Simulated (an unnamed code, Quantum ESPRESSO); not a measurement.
## AlN: heat capacity C_V against temperature, fitted and tested on a withheld row

System: AlN, 1 Al and 1 N in the cell, space group F-43m. Cell as run: a = 3.115, b = 3.115, c = 3.115 Å, angles 60.0, 60.0, 60.0°, 2 atoms.

Method: DFT PBE, scalar-relativistic, plane waves, GBRV ultrasoft pseudopotentials (Quantum ESPRESSO 7.5). Settings shared by all rows: cutoff 45 Ry, 8×8×8 k-mesh, fixed occupations, 4×4×4 q-mesh, acoustic sum rule “crystal”, DOS mesh 18×18×18. QE GBRV and the unnamed code, PAW differ by 2.7 cm⁻¹ in the root mean square and by 4.4 cm⁻¹ at most, 0.5 % of the highest mode compared (acoustic modes at Γ left out; ph.x's values are those before the sum rule); the two use different potentials, and the cell was not relaxed for the second set. These are harmonic frequencies at zero temperature: anharmonic shifts and linewidths and thermal expansion are left out. The structure comes from a database and need not be the phase that is stable at ambient conditions.

Harmonic thermodynamic functions per atom, summed over the density of states scaled to three modes an atom; melting is ignored.

Computed values, one withheld:

```tsv
temperature (K)	heat capacity C_V (J/mol-atom/K)
0	0.00
50	0.44
100	3.04
200	10.09
300	15.48
400	18.71
500	20.62
600	21.80
700	22.57
800	?
900	23.46
1000	23.73
```

Q: Fit the rows given and predict the heat capacity C_V at temperature = 800 K.

**Law.** At high temperature the harmonic heat capacity approaches 3R as C_V = 3R (1 − Θ²/20T²), a straight line in 1/T², with Θ the second-moment Debye temperature. Only rows above 0.85 × 3R are used. In symbols, C_V = c0 + c1 (10⁴/T²), with heat capacity C_V in J/mol-atom/K.

**Fit.** Least squares on 4 rows: the means are 0.017633 for 10⁴/T² and 22.89 for the value; the sums about the means are Sxx = 1.9684e-4 and Sxy = -0.0213714. So c1 = Sxy/Sxx = -108.574 and c0 = 22.89 − c1 × 0.017633 = 24.8045.

```tsv
temperature (K)	10⁴/T²	computed	fit	computed − fit
600	0.027778	21.80	21.789	0.011
700	0.020408	22.57	22.589	-0.019
900	0.012346	23.46	23.464	-0.004
1000	0.01	23.73	23.719	0.011
```

The intercept, 24.8, stands against 3R = 24.94 J/(mol K). From the slope, Θ = √(−20 × 10⁴ c1 / c0) = 936 K. The 1/T⁴ term that the line leaves out flattens the slope, so this Θ is somewhat low.

**Prediction.** At temperature = 800 K, 10⁴/T² = 0.015625, so the law predicts 23.108 J/mol-atom/K. The computed value is 23.09 J/mol-atom/K, 0.018 below the prediction (0.1 % of it). The row lies between fitted rows, so this is an interpolation. The miss is 1.4 times the rms residual of the fit, 0.012.

Measured cost of this study's runs, whether or not they are used above (PBE, AlN, 2 atoms, k-mesh 8×8×8, cutoff 45 Ry), on shared hosts:

| program | run | q-mesh | hardware | wall time |
| --- | --- | --- | --- | --- |
| Quantum ESPRESSO's pw.x | SCF | – | 2 MPI ranks of Intel Xeon Platinum 8488C (Sapphire Rapids) | 2.5 s |
| Quantum ESPRESSO's ph.x | phonons by linear response | 4×4×4 | 2 MPI ranks of Intel Xeon Platinum 8488C (Sapphire Rapids) | 4.7 min |
| Quantum ESPRESSO's matdyn.x | phonon density of states | 4×4×4 | 1 thread of Intel Xeon Platinum 8488C (Sapphire Rapids) | 11 s |

Each time is that of one step. Some steps read the files of earlier runs, which need not all be listed here.

[Host names and launcher messages were left out of these logs when they were recorded.]

[Logs are printed without paths, hosts, clocks, repeated set-up lines and the standing remarks that a program may print on its own settings, such as how far it seeks lower states.]

[Hosts, paths, dates, database ids (printed as entryN), source tags and the programs' standing remarks are cut or masked in the printed files.]
